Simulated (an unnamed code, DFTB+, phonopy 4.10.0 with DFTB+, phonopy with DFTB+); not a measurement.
# CaZn (Pm-3m): a ladder of cost for phonons, part 2 of 2

Aim: how near do cheap force models come to DFT for the phonons of CaZn (Pm-3m)?

unnamed code; DFT LDA, scalar-relativistic, plane waves, PAW (first level; the others are named where they enter).

So far. Step 6 (Linear response in the unnamed code): The lowest mode on the 3×3×3 mesh, acoustic ones at Γ apart, lies at 44 cm⁻¹. Step 9 (Forces on displaced supercells, DFTB+ GFN2-xTB): The largest force components lie between 0.10 and 0.13 eV/Å.

### Step 10. From forces to phonons, DFTB+ GFN2-xTB (continued)

Phonopy, no LO-TO term. Phonon branches along the path, in cm⁻¹:

| point | branch 1 | branch 2 | branch 3 | branch 4 | branch 5 | branch 6 |
| --- | --- | --- | --- | --- | --- | --- |
| Γ | 0 | 0 | 0 | 195 | 195 | 195 |
| halfway | 70 | 70 | 101 | 181 | 181 | 191 |
| X | 123 | 123 | 134 | 149 | 149 | 192 |
| halfway | 81 | 84 | 124 | 144 | 196 | 209 |
| M | 33 | 33 | 126 | 139 | 220 | 220 |
| halfway | 54 | 91 | 122 | 169 | 170 | 208 |
| Γ | 0 | 0 | 0 | 195 | 195 | 195 |
| halfway | 81 | 81 | 106 | 182 | 194 | 194 |
| R | 110 | 110 | 110 | 199 | 199 | 199 |
| halfway | 72 | 88 | 114 | 172 | 196 | 212 |
| X | 123 | 123 | 134 | 149 | 149 | 192 |
| jump to R | 110 | 110 | 110 | 199 | 199 | 199 |
| halfway | 76 | 76 | 119 | 172 | 212 | 212 |
| M | 33 | 33 | 126 | 139 | 220 | 220 |

The phonon density of states has structure finer than the step of the table below, so its rows give means over 10 cm⁻¹, whole bins alone (the curve runs from -10 to 237 cm⁻¹). Peaks (cm⁻¹: height): Ca 72.2: 0.0110, 166.9: 0.0371, 208.8: 0.0558; Zn 72.2: 0.0333, 87.7: 0.0335, 121.9: 0.0509, 208.8: 0.0138.

Phonopy on the run's constants, 17x17x17 mesh, Gaussian sigma 2.0 cm-1. Table of phonon density of states by wavenumber; means over each step; values in 1/cm⁻¹/cell:

| wavenumber (cm⁻¹) | Ca | Zn |
| --- | --- | --- |
| 0 | 2.1e-5 | 3.7e-5 |
| 10 | 2.4e-5 | 3.8e-5 |
| 20 | 2.9e-4 | 4.8e-4 |
| 30 | 5.9e-4 | 0.00111 |
| 40 | 0.00177 | 0.00439 |
| 50 | 0.00455 | 0.0118 |
| 60 | 0.00774 | 0.0212 |
| 70 | 0.00985 | 0.0288 |
| 80 | 0.00863 | 0.0276 |
| 90 | 0.00789 | 0.0286 |
| 100 | 0.00644 | 0.0259 |
| 110 | 0.00525 | 0.0378 |
| 120 | 0.00306 | 0.0465 |
| 130 | 3.0e-4 | 0.00918 |
| 140 | 0.00491 | 2.5e-4 |
| 150 | 0.0163 | 0.00163 |
| 160 | 0.0262 | 0.00432 |
| 170 | 0.0326 | 0.00663 |
| 180 | 0.0280 | 0.00750 |
| 190 | 0.0275 | 0.00797 |
| 200 | 0.0472 | 0.0127 |
| 210 | 0.0496 | 0.0124 |
| 220 | 0.0111 | 0.00305 |
| 230 | 1.1e-5 | 3.6e-6 |

Harmonic thermodynamic functions per atom, summed over the density of states scaled to three modes an atom; melting is ignored. Thermodynamic functions:

| T (K) | F_vib (meV/atom) | S (J/mol-atom/K) | C_V (J/mol-atom/K) |
| --- | --- | --- | --- |
| 0 | 25.79 | 0 | 0 |
| 50 | 25.06 | 4.646 | 9.148 |
| 100 | 20.19 | 14.09 | 17.84 |
| 200 | -2.4 | 28.42 | 22.75 |
| 300 | -37.06 | 37.91 | 23.93 |
| 400 | -80.12 | 44.86 | 24.36 |
| 500 | -129.5 | 50.32 | 24.57 |
| 600 | -184.1 | 54.81 | 24.68 |
| 700 | -242.9 | 58.62 | 24.75 |
| 800 | -305.4 | 61.93 | 24.8 |
| 900 | -371.2 | 64.85 | 24.83 |
| 1000 | -439.8 | 67.47 | 24.85 |

The top of the spectrum, reached at another wavevector, goes from 202 cm⁻¹ in the first level to 220 cm⁻¹ in the same cell, which was relaxed with LDA and not with GFN2-xTB.

### Step 11. The two compared: unnamed-code LDA and DFTB+ GFN2-xTB

Modes are matched by rank at each shared wavevector, so modes of unlike symmetry can be paired where their order differs.

Numbers from this step:

| Item | Value |
| --- | --- |
| root-mean-square difference | 15.81 cm⁻¹ |
| largest difference | 32.86 cm⁻¹ |
| root-mean-square difference on the path | 15.4 cm⁻¹ |
| largest difference on the path | 33.8 cm⁻¹ |

The 12 of 21 modes that differ most. Frequencies side by side:

| q (reciprocal lattice) | mode | unnamed-code LDA (cm⁻¹) | DFTB+ GFN2-xTB (cm⁻¹) |
| --- | --- | --- | --- |
| 0 0 0 | 4 | 174.1 | 195 |
| 0 0 0 | 5 | 174.1 | 195 |
| 0 0 0 | 6 | 174.1 | 195 |
| 0 0 0.3333 | 3 | 87.46 | 120.3 |
| 0 0 0.3333 | 4 | 154.3 | 169.9 |
| 0 0 0.3333 | 5 | 154.3 | 169.9 |
| 0 0.3333 0.3333 | 2 | 81.74 | 95.13 |
| 0 0.3333 0.3333 | 4 | 136.6 | 153.5 |
| 0 0.3333 0.3333 | 6 | 186.3 | 214.1 |
| 0.3333 0.3333 0.3333 | 2 | 82.73 | 95.14 |
| 0.3333 0.3333 0.3333 | 4 | 179.3 | 194.9 |
| 0.3333 0.3333 0.3333 | 6 | 188.9 | 202.4 |

Lines: unnamed-code LDA. Phonon branches along the path, in cm⁻¹:

| point | branch 1 | branch 2 | branch 3 | branch 4 | branch 5 | branch 6 |
| --- | --- | --- | --- | --- | --- | --- |
| Γ | 0 | 0 | 0 | 174 | 174 | 174 |
| halfway | 68 | 68 | 78 | 163 | 163 | 176 |
| X | 89 | 113 | 113 | 138 | 138 | 190 |
| halfway | 59 | 80 | 114 | 130 | 174 | 195 |
| M | 30 | 30 | 116 | 121 | 198 | 198 |
| halfway | 46 | 88 | 102 | 151 | 172 | 176 |
| Γ | 0 | 0 | 0 | 174 | 174 | 174 |
| halfway | 77 | 77 | 97 | 165 | 176 | 176 |
| R | 85 | 85 | 85 | 202 | 202 | 202 |
| halfway | 55 | 84 | 99 | 165 | 176 | 198 |
| X | 89 | 113 | 113 | 138 | 138 | 190 |
| R | 85 | 85 | 85 | 202 | 202 | 202 |
| halfway | 64 | 64 | 102 | 167 | 200 | 200 |
| M | 30 | 30 | 116 | 121 | 198 | 198 |

The same for DFTB+ GFN2-xTB:

| point | branch 1 | branch 2 | branch 3 | branch 4 | branch 5 | branch 6 |
| --- | --- | --- | --- | --- | --- | --- |
| Γ | 0 | 0 | 0 | 195 | 195 | 195 |
| X | 123 | 123 | 134 | 149 | 149 | 192 |
| M | 33 | 33 | 126 | 139 | 220 | 220 |
| Γ | 0 | 0 | 0 | 195 | 195 | 195 |
| R | 110 | 110 | 110 | 199 | 199 | 199 |
| X | 123 | 123 | 134 | 149 | 149 | 192 |
| R | 110 | 110 | 110 | 199 | 199 | 199 |
| M | 33 | 33 | 126 | 139 | 220 | 220 |

Differences on the mesh leave out the acoustic modes at Γ and count each listed wavevector once.

The largest difference on the solved modes is 32.9 cm⁻¹, 16 % of the first level's highest frequency, between 87 and 120 cm⁻¹ as paired by rank.

### Step 12. The ladder

Results are set side by side.

No LO-TO term in any row. Ladder, by row:

| level | volume (Å³/atom) | highest (cm⁻¹) | mean of the real modes (cm⁻¹) | deepest imaginary point, path included (cm⁻¹; 0: none) | zero-point energy (eV/cell) | CPU time (s) |
| --- | --- | --- | --- | --- | --- | --- |
| unnamed-code LDA | 22.23 | 202.3 | 125.8 | 0 | 0.04677 | 272 |
| DFTB+ GFN2-xTB | 22.23 | 220.3 | 138.6 | 0 | 0.05155 | – |

The highest mode spans 202.3 to 220.3 cm⁻¹ over the rows.

### Step 13. What came out

* space group after relaxation: Pm-3m
* volume per atom: 22.2 Å³
* highest optical zone-centre mode (no LO-TO term) (first level): 174.1 cm⁻¹
* lowest mode on the q mesh (acoustic ones at the zone centre apart) (first level): 44.1 cm⁻¹
* zero-point energy per atom (first level): 23.4 meV
* heat capacity at 300 K (first level): 24.1 J/(mol atoms K)
* highest frequency, unnamed-code LDA: 202.3 cm⁻¹
* highest frequency, DFTB+ GFN2-xTB: 220.3 cm⁻¹

**Reading.** In the first level's cell, DFTB+ GFN2-xTB misses unnamed-code LDA by 7.8 % of its highest frequency (root mean square). With unnamed-code LDA, CaZn is stable on the wavevectors solved, and its spectrum reaches 202 cm⁻¹. Where modes are paired by rank, a crossing of modes can hide larger changes than these shares show. No phonons were obtained from DFTB+ GFN1-xTB. Fitted and semiempirical models are trusted only near the systems that they were fitted to. These are harmonic frequencies at zero temperature: anharmonic shifts and linewidths and thermal expansion are left out. In a metal the frequencies hang on the k mesh and the smearing, most of all near Kohn anomalies. The structure comes from a database and need not be the phase that is stable at ambient conditions.

Source: calculation with phonopy 4.10.0 with DFTB+.

Wall times in the study that this comes from, which may hold more runs than are used here (CaZn), all on 2 threads of Intel Xeon Platinum 8488C (Sapphire Rapids), shared host:

| program | run | level | atoms | k-mesh | cutoff | q-mesh | supercell | runs | wall time |
| --- | --- | --- | --- | --- | --- | --- | --- | --- | --- |
| unnamed code | SCF | LDA | 2 | 6×6×6 | 420 eV | – | – | 1 | 0.49 s |
| unnamed code | cell relaxation | LDA | 2 | 10×10×10 | 420 eV | – | – | 2 | 1.8 to 5.2 s each |
| unnamed code | cell relaxation | LDA | 2 | 12×12×12 | 420 eV | – | – | 1 | 4.6 s |
| unnamed code | DFPT phonons | LDA | 2 | 12×12×12 | 420 eV | 3×3×3 | – | 1 | 2.3 min |

[Hosts, paths, dates, database ids (printed as entryN), source tags and the programs' standing remarks are cut or masked in the printed files.]
